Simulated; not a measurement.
System: As2S3 (layers cut from the bulk crystal).

The cell holds 10 atoms: 6 S and 4 As. Its edges and angles: a = 11.400 Å, b = 4.238 Å, c = 28.500 Å, α = 90.0°, β = 90.0°, γ = 90.0°. It derives from As2S3. Vacuum lies along c.

```xyz
10
Lattice="11.3997 -0.0691 0.0000 0.0245 4.2380 0.0000 0.0000 0.0000 28.5000" Properties=species:S:1:pos:R:3
S     9.6003    2.0130   12.9169
S     4.6630    2.0432   12.9155
As   11.2126    0.5068   13.5759
As    3.0326    0.5566   13.5749
S     7.1431    3.9854   13.9394
S     1.4310    1.9010   14.5606
As    8.7447    2.6410   14.9251
As    5.5250    2.6603   14.9241
S    10.3751    4.1276   15.5845
S     3.9128    4.1665   15.5831
```

The structure was relaxed with PBE-D3(BJ). The runs that relaxed it are not among those shown.

Gaps computed with an electronic-structure code without a self-energy: PBE 2.03 eV, PBE+SOC 2.03 eV and HSE06 2.94 eV.

Estimate the G0W0@PBE gap with 2×4×1 mesh, 1105 empty bands, screening to 50 eV, PAW set soft_1 files.

About 3.42 eV: on its mesh the run moves the gap from 2.03 eV by +1.39 eV. Among the scalar-relativistic levels given, HSE06 is nearest (−0.48 eV). Bands and cutoff are finite, so the gap is not at the basis limit. The miss can reach some tenths of an eV and take either sign; the mesh is an error of its own. The mesh in the plane is coarse for a sheet; gap and any exciton binding can still move on denser ones. The many-body steps are scalar-relativistic: spin-orbit coupling is not in them.

Wall times in the study that this comes from, which may hold more runs than are used here (As2S3, 10 atoms, k-mesh 2×4×1, cutoff 420 eV), all on 8 threads of AMD EPYC 7B13 (Zen 3), shared host:

| run | level | empty bands | screening cutoff | frequencies | wall time |
| --- | --- | --- | --- | --- | --- |
| SCF and bands | PBE | – | – | – | 24 s |
| G0W0 | PBE | 1105 | 50 eV | contour deformation | 17 min |
| SCF and bands | HSE06 | – | – | – | 3.7 min |
| SCF and bands | PBE, spin-orbit | – | – | – | 73 s |

[Paths, hosts, dates, memory and timing lines, banners, echoed tables and standing remarks are left out of the program output.]

[Logs are printed without paths, hosts, clocks, repeated set-up lines and the standing remarks that a program may print on its own settings, such as how far it seeks lower states.]

[Runs of the session that timed out or met a known fault of the program may be left out.]

[Cells called generated may have been cut or substituted from an entry of the Crystallography Open Database or the Materials Project.]

[Hosts, paths, dates, database ids (printed as entryN), source tags and the programs' standing remarks are cut or masked in the printed files.]
